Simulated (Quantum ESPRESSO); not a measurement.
# TePb (Fm-3m): phonons against volume, part 3 of 8

Aim: how the vibrations of TePb shift with volume, and the expansion that follows.

Quantum ESPRESSO 7.5; DFT LDA, scalar-relativistic, plane waves, GBRV ultrasoft pseudopotentials.

So far. Step 2 (A first coarse run): The start is under -1.8 GPa at this level and looks like an insulator or semiconductor on this mesh. Step 3 (Relaxation): After the last step pw.x solved the final cell once more on a basis chosen for it, which moves the energy without moving the atoms.

**4. Ground state at this cell**

A tight ground state at this cell gives the energy and pressure of this member.

The input, scf.in:

```
&control
   calculation = 'scf'
   prefix = 'x'
   outdir = './tmp'
   pseudo_dir = './pseudo'
   tprnfor = .true.
   tstress = .true.
/
&system
   ibrav = 0
   nat = 2
   ntyp = 2
   ecutwfc = 40.0
   ecutrho = 240.0
   occupations = 'fixed'
   nbnd = 12
/
&electrons
   conv_thr = 1.0d-12
   mixing_beta = 0.7
   electron_maxstep = 100
/
ATOMIC_SPECIES
 Te    127.6000  Te.upf
 Pb    207.2000  Pb.upf
CELL_PARAMETERS angstrom
     0.000000000    3.186782252    3.186782252
     3.186782252    0.000000000    3.186782252
     3.186782252    3.186782252    0.000000000
ATOMIC_POSITIONS crystal
 Te     0.500000000   0.500000000   0.500000000
 Pb     0.000000000   0.000000000   0.000000000
K_POINTS automatic
 8 8 8 0 0 0
```

On the command line:

```
$ OMP_NUM_THREADS=1 mpirun -n 8 pw.x -nk 8 -in scf.in > scf.out
```

Log:

```text
[banner, memory and clock lines left out]
Program PWSCF v.7.5

     Message from routine setup:
     using ibrav=0 with symmetry is DISCOURAGED, use correct ibrav instead

     G-vector sticks info

     bravais-lattice index     =            0
     lattice parameter (alat)  =       8.5166  a.u.
     unit-cell volume          =     436.8011 (a.u.)^3
     number of atoms/cell      =            2
     number of atomic types    =            2
     number of electrons       =        20.00
     number of Kohn-Sham states=           12
     kinetic-energy cutoff     =      40.0000  Ry
     charge density cutoff     =     240.0000  Ry
     scf convergence threshold =      1.0E-12
     mixing beta               =       0.7000
     number of iterations used =            8  plain     mixing
     Exchange-correlation= SLA  PZ   NOGX NOGC
                           (   1   1   0   0   0   0   0)

     celldm(1)=   8.516600  celldm(2)=   0.000000  celldm(3)=   0.000000
     celldm(4)=   0.000000  celldm(5)=   0.000000  celldm(6)=   0.000000

     crystal axes: (cart. coord. in units of alat)
               a(1) = (   0.000000   0.707107   0.707107 )
               a(2) = (   0.707107   0.000000   0.707107 )
               a(3) = (   0.707107   0.707107   0.000000 )

     reciprocal axes: (cart. coord. in units 2 pi/alat)
               b(1) = ( -0.707107  0.707107  0.707107 )
               b(2) = (  0.707107 -0.707107  0.707107 )
               b(3) = (  0.707107  0.707107 -0.707107 )

     PseudoPot. # 1 for Te read from file:
     ./pseudo/Te.upf
     Pseudo is Ultrasoft + core correction, Zval =  6.0
     Using radial grid of  891 points,  5 beta functions with:
                l(1) =   0
                l(2) =   0
                l(3) =   1
                l(4) =   1
                l(5) =   2
     Q(r) pseudized with  6 coefficients,  rinner =    1.800   1.800   1.800
                                                       1.800   1.800

     PseudoPot. # 2 for Pb read from file:
     ./pseudo/Pb.upf
     Pseudo is Ultrasoft + core correction, Zval = 14.0
     Using radial grid of  899 points,  6 beta functions with:
                l(1) =   0
                l(2) =   0
                l(3) =   1
                l(4) =   1
                l(5) =   2
                l(6) =   2
     Q(r) pseudized with  6 coefficients,  rinner =    1.000   1.000   1.000
                                                       1.000   1.000

     atomic species   valence    mass     pseudopotential
     Te                6.00   127.60000     Te( 1.00)
     Pb               14.00   207.20000     Pb( 1.00)

     48 Sym. Ops., with inversion, found

   Cartesian axes

     site n.     atom                  positions (alat units)
         1        Te     tau(   1) = (   0.7071068   0.7071068   0.7071068  )
         2        Pb     tau(   2) = (   0.0000000   0.0000000   0.0000000  )

     number of k points=    29
                       cart. coord. in units 2pi/alat
        k(    1) = (   0.0000000   0.0000000   0.0000000), wk =   0.0039062
        k(    2) = (   0.0883883   0.0883883  -0.0883883), wk =   0.0312500
        k(    3) = (   0.1767767   0.1767767  -0.1767767), wk =   0.0312500
        k(    4) = (   0.2651650   0.2651650  -0.2651650), wk =   0.0312500
        k(    5) = (  -0.3535534  -0.3535534   0.3535534), wk =   0.0156250
        k(    6) = (   0.1767767   0.0000000   0.0000000), wk =   0.0234375
        k(    7) = (   0.2651650   0.0883883  -0.0883883), wk =   0.0937500
        k(    8) = (   0.3535534   0.1767767  -0.1767767), wk =   0.0937500
        k(    9) = (  -0.2651650  -0.4419417   0.4419417), wk =   0.0937500
        k(   10) = (  -0.1767767  -0.3535534   0.3535534), wk =   0.0937500
        k(   11) = (  -0.0883883  -0.2651650   0.2651650), wk =   0.0937500
        k(   12) = (   0.0000000  -0.1767767   0.1767767), wk =   0.0468750
        k(   13) = (   0.3535534   0.0000000   0.0000000), wk =   0.0234375
        k(   14) = (   0.4419417   0.0883883  -0.0883883), wk =   0.0937500
        k(   15) = (  -0.1767767  -0.5303301   0.5303301), wk =   0.0937500
        k(   16) = (  -0.0883883  -0.4419417   0.4419417), wk =   0.0937500
[...]
k(   22) = (   0.3535534   0.1767767   0.0000000), wk =   0.0937500
        k(   23) = (  -0.2651650  -0.4419417   0.6187184), wk =   0.1875000
        k(   24) = (  -0.1767767  -0.3535534   0.5303301), wk =   0.0937500
        k(   25) = (  -0.1767767  -0.5303301   0.7071068), wk =   0.0937500
        k(   26) = (  -0.0883883  -0.4419417   0.6187184), wk =   0.1875000
        k(   27) = (   0.0000000  -0.3535534   0.5303301), wk =   0.0937500
        k(   28) = (  -0.7071068   0.1767767  -0.0000000), wk =   0.0468750
        k(   29) = (  -0.7071068   0.3535534   0.0000000), wk =   0.0234375

     Dense  grid:    27317 G-vectors     FFT dimensions: (  45,  45,  45)

     Smooth grid:    15009 G-vectors     FFT dimensions: (  36,  36,  36)

     Check: negative core charge=   -0.000002

     Initial potential from superposition of free atoms

     starting charge      19.9980, renormalised to      20.0000

     negative rho (up, down):  1.619E-02 0.000E+00
     Starting wfcs are   13 randomized atomic wfcs

     per-process dynamical memory:    25.0 Mb

     Self-consistent Calculation

     iteration #  1     ecut=    40.00 Ry     beta= 0.70
     Davidson diagonalization with overlap
     ethr =  1.00E-02,  avg # of iterations =  2.3

     Threshold (ethr) on eigenvalues was too large:
     Diagonalizing with lowered threshold

     Davidson diagonalization with overlap
     ethr =  1.40E-04,  avg # of iterations =  2.8

     negative rho (up, down):  1.559E-02 0.000E+00

     total energy              =    -190.61365227 Ry
     estimated scf accuracy    <       0.02726339 Ry

     iteration #  2     ecut=    40.00 Ry     beta= 0.70
     Davidson diagonalization with overlap
     ethr =  1.36E-04,  avg # of iterations =  2.6

     negative rho (up, down):  1.590E-02 0.000E+00

     total energy              =    -190.62120772 Ry
     estimated scf accuracy    <       0.01213919 Ry

     iteration #  3     ecut=    40.00 Ry     beta= 0.70
     Davidson diagonalization with overlap
     ethr =  6.07E-05,  avg # of iterations =  2.1

     negative rho (up, down):  1.591E-02 0.000E+00

     total energy              =    -190.62385582 Ry
     estimated scf accuracy    <       0.00010677 Ry

     iteration #  4     ecut=    40.00 Ry     beta= 0.70
     Davidson diagonalization with overlap
     ethr =  5.34E-07,  avg # of iterations =  8.5

     negative rho (up, down):  1.597E-02 0.000E+00
[...]
c_bands:  1 eigenvalues not converged
     ethr =  7.94E-12,  avg # of iterations =  6.3

     negative rho (up, down):  1.604E-02 0.000E+00

     total energy              =    -190.62395543 Ry
     estimated scf accuracy    <          1.0E-09 Ry

     iteration # 10     ecut=    40.00 Ry     beta= 0.70
     Davidson diagonalization with overlap
     ethr =  5.18E-12,  avg # of iterations =  7.5

     negative rho (up, down):  1.605E-02 0.000E+00

     total energy              =    -190.62395543 Ry
     estimated scf accuracy    <          5.5E-09 Ry

     iteration # 11     ecut=    40.00 Ry     beta= 0.70
     Davidson diagonalization with overlap
     ethr =  5.18E-12,  avg # of iterations =  2.7

     negative rho (up, down):  1.605E-02 0.000E+00

     total energy              =    -190.62395543 Ry
     estimated scf accuracy    <          3.7E-10 Ry

     iteration # 12     ecut=    40.00 Ry     beta= 0.70
     Davidson diagonalization with overlap
     ethr =  1.83E-12,  avg # of iterations =  6.0

     negative rho (up, down):  1.605E-02 0.000E+00

     total energy              =    -190.62395543 Ry
     estimated scf accuracy    <          1.7E-11 Ry

     iteration # 13     ecut=    40.00 Ry     beta= 0.70
     Davidson diagonalization with overlap
     ethr =  1.00E-13,  avg # of iterations =  3.4

     negative rho (up, down):  1.605E-02 0.000E+00

     total energy              =    -190.62395543 Ry
     estimated scf accuracy    <          4.2E-12 Ry

     iteration # 14     ecut=    40.00 Ry     beta= 0.70
     Davidson diagonalization with overlap
     ethr =  1.00E-13,  avg # of iterations =  1.0

     negative rho (up, down):  1.605E-02 0.000E+00

     total energy              =    -190.62395543 Ry
     estimated scf accuracy    <          5.6E-12 Ry

     iteration # 15     ecut=    40.00 Ry     beta= 0.70
     Davidson diagonalization with overlap
     ethr =  1.00E-13,  avg # of iterations =  1.1

     negative rho (up, down):  1.605E-02 0.000E+00

     End of self-consistent calculation

          k = 0.0000 0.0000 0.0000 (  1837 PWs)   bands (ev):

    -8.9530  -8.9530  -8.9362  -8.9362  -8.9362  -4.6888   2.0968   6.2547
     6.2547   6.2547  11.8708  11.8708

          k = 0.0884 0.0884-0.0884 (  1868 PWs)   bands (ev):

    -8.9550  -8.9550  -8.9358  -8.9336  -8.9336  -4.5474   1.6146   6.2961
     6.2961   6.5266  11.0241  11.2051

          k = 0.1768 0.1768-0.1768 (  1880 PWs)   bands (ev):

    -8.9607  -8.9607  -8.9348  -8.9262  -8.9262  -4.1390   0.5517   6.4273
     6.4273   7.0106   9.7791  10.0897

          k = 0.2652 0.2652-0.2652 (  1868 PWs)   bands (ev):

    -8.9670  -8.9670  -8.9340  -8.9183  -8.9183  -3.5452  -0.5651   6.6313
     6.6313   7.4390   8.7927   9.1841

          k =-0.3536-0.3536 0.3536 (  1892 PWs)   bands (ev):

    -8.9697  -8.9697  -8.9337  -8.9150  -8.9150  -3.1497  -1.1530   6.7572
     6.7572   7.7459   8.2760   8.8109

          k = 0.1768 0.0000 0.0000 (  1864 PWs)   bands (ev):

    -8.9604  -8.9510  -8.9381  -8.9318  -8.9318  -4.5000   1.5490   5.9755
     5.9755   7.1340   9.8827  11.8805

          k = 0.2652 0.0884-0.0884 (  1874 PWs)   bands (ev):

    -8.9690  -8.9525  -8.9380  -8.9268  -8.9251  -4.1806   0.8303   5.8196
     5.9027   7.2676   9.2464  11.2617

          k = 0.3536 0.1768-0.1768 (  1872 PWs)   bands (ev):

    -8.9762  -8.9587  -8.9351  -8.9218  -8.9171  -3.6439  -0.1812   5.8909
     5.9992   6.6859   9.4611  10.4237

          k =-0.2652-0.4419 0.4419 (  1863 PWs)   bands (ev):

    -8.9780  -8.9649  -8.9322  -8.9182  -8.9139  -3.1225  -0.9769   5.6912
     6.1962   6.7045   9.3299   9.6290

          k =-0.1768-0.3536 0.3536 (  1868 PWs)   bands (ev):

    -8.9731  -8.9673  -8.9317  -8.9177  -8.9172  -3.2588  -0.8027   5.3394
     6.6361   7.2137   8.8697   9.0972

          k =-0.0884-0.2652 0.2652 (  1876 PWs)   bands (ev):

    -8.9652  -8.9642  -8.9335  -8.9246  -8.9211  -3.8394   0.1017   5.3134
     6.8689   7.5621   8.8650   9.1883

          k = 0.0000-0.1768 0.1768 (  1867 PWs)   bands (ev):

    -8.9603  -8.9565  -8.9355  -8.9312  -8.9276  -4.3163   1.0372   5.6714
     6.6656   7.1365   9.8063  10.0422

          k = 0.3536 0.0000 0.0000 (  1876 PWs)   bands (ev):

    -8.9846  -8.9462  -8.9425  -8.9208  -8.9208  -3.9609   0.7412   5.3910
     5.3910   6.1759  10.3114  11.6046

          k = 0.4419 0.0884-0.0884 (  1872 PWs)   bands (ev):

    -8.9973  -8.9474  -8.9422  -8.9160  -8.9140  -3.5276   0.1905   5.0088
     5.2455   5.4007  11.2407  11.5630

          k =-0.1768-0.5303 0.5303 (  1862 PWs)   bands (ev):

    -8.9997  -8.9536  -8.9367  -8.9159  -8.9107  -3.0357  -0.5242   4.2942
     5.4153   5.6844  10.8710  11.1313

          k =-0.0884-0.4419 0.4419 (  1859 PWs)   bands (ev):

    -8.9912  -8.9603  -8.9287  -8.9205  -8.9135  -2.9155  -0.7985   4.0473
     5.8837   6.2458  10.1539  10.2031

          k = 0.0000-0.3536 0.3536 (  1863 PWs)   bands (ev):

[...]
k = 0.5303-0.0000 0.0000 (  1868 PWs)   bands (ev):

[...]
k =-0.0884-0.6187 0.6187 (  1857 PWs)   bands (ev):

[...]
k = 0.0000-0.5303 0.5303 (  1850 PWs)   bands (ev):

[...]
k =-0.7071 0.0000 0.0000 (  1868 PWs)   bands (ev):

[...]
k = 0.3536 0.1768 0.0000 (  1878 PWs)   bands (ev):

    -8.9795  -8.9538  -8.9378  -8.9211  -8.9199  -3.7956   0.2674   5.0528
     6.1312   6.5790   9.8562  10.4053

          k =-0.2652-0.4419 0.6187 (  1865 PWs)   bands (ev):

    -8.9866  -8.9587  -8.9333  -8.9196  -8.9145  -3.2605  -0.4616   4.6892
     5.4108   6.9441   9.3216  10.8081

          k =-0.1768-0.3536 0.5303 (  1868 PWs)   bands (ev):

    -8.9890  -8.9614  -8.9290  -8.9218  -8.9117  -2.9324  -0.8752   4.7301
     4.9507   7.2211   8.9029  11.2706

          k =-0.1768-0.5303 0.7071 (  1863 PWs)   bands (ev):

    -9.0080  -8.9483  -8.9411  -8.9135  -8.9094  -3.1215  -0.1356   4.1158
     4.5402   5.9065  10.9705  11.6134

          k =-0.0884-0.4419 0.6187 (  1859 PWs)   bands (ev):

    -9.0073  -8.9533  -8.9344  -8.9187  -8.9069  -2.7928  -0.5289   3.6680
     4.3296   6.6367   9.9484  12.1828

          k = 0.0000-0.3536 0.5303 (  1863 PWs)   bands (ev):

    -8.9979  -8.9579  -8.9268  -8.9252  -8.9097  -2.8623  -0.6442   3.8547
     4.6515   7.2247   9.1393  11.8902

          k =-0.7071 0.1768-0.0000 (  1858 PWs)   bands (ev):

    -9.0220  -8.9456  -8.9425  -8.9112  -8.9044  -2.7808  -0.1544   3.1084
     4.3495   5.7188  11.4227  11.4663

          k =-0.7071 0.3536 0.0000 (  1856 PWs)   bands (ev):

    -9.0092  -8.9542  -8.9272  -8.9272  -8.9044  -2.6867  -0.5096   3.6579
     3.6579   7.3336   9.2814  12.9028

     highest occupied, lowest unoccupied level (ev):     7.7459    8.2760

!    total energy              =    -190.62395543 Ry
     estimated scf accuracy    <          4.1E-14 Ry

     The total energy is the sum of the following terms:
     one-electron contribution =     -43.98457755 Ry
     hartree contribution      =      34.43694246 Ry
     xc contribution           =     -77.56146091 Ry
     ewald contribution        =    -103.51485944 Ry

     convergence has been achieved in  15 iterations

     negative rho (up, down):  1.605E-02 0.000E+00

     Forces acting on atoms (cartesian axes, Ry/au):

     atom    1 type  1   force =     0.00000000   -0.00000000    0.00000000
     atom    2 type  2   force =    -0.00000000   -0.00000000    0.00000000

     Total force =     0.000000     Total SCF correction =     0.000000

     Computing stress (Cartesian axis) and pressure

     negative rho (up, down):  1.605E-02 0.000E+00
          total   stress  (Ry/bohr**3)                   (kbar)     P=        0.11
   0.00000072   0.00000000   0.00000000            0.11        0.00        0.00
   0.00000000   0.00000072   0.00000000            0.00        0.11        0.00
   0.00000000   0.00000000   0.00000072            0.00        0.00        0.11

     XML data file, charge density, pseudopotentials, collected wavefunctions
```

Run time: 17 s. Hardware: 8 MPI ranks of AMD EPYC (Zen 3), shared host.

On a basis chosen for the relaxed cell the pressure is 0.011 GPa, small enough for phonons.

(Part 3 of 8 ends here.)

[Logs are printed without paths, hosts, clocks, repeated set-up lines and the standing remarks that a program may print on its own settings, such as how far it seeks lower states.]

[Hosts, paths, dates, database ids (printed as entryN), source tags and the programs' standing remarks are cut or masked in the printed files.]

[A step with changed settings may run another functional than the one named; its input shows which.]

[Pressures of single members of a volume series are the stress at the run's cutoff; with an incomplete basis they can lie off −dE/dV of the same runs, and they are not shown converged.]
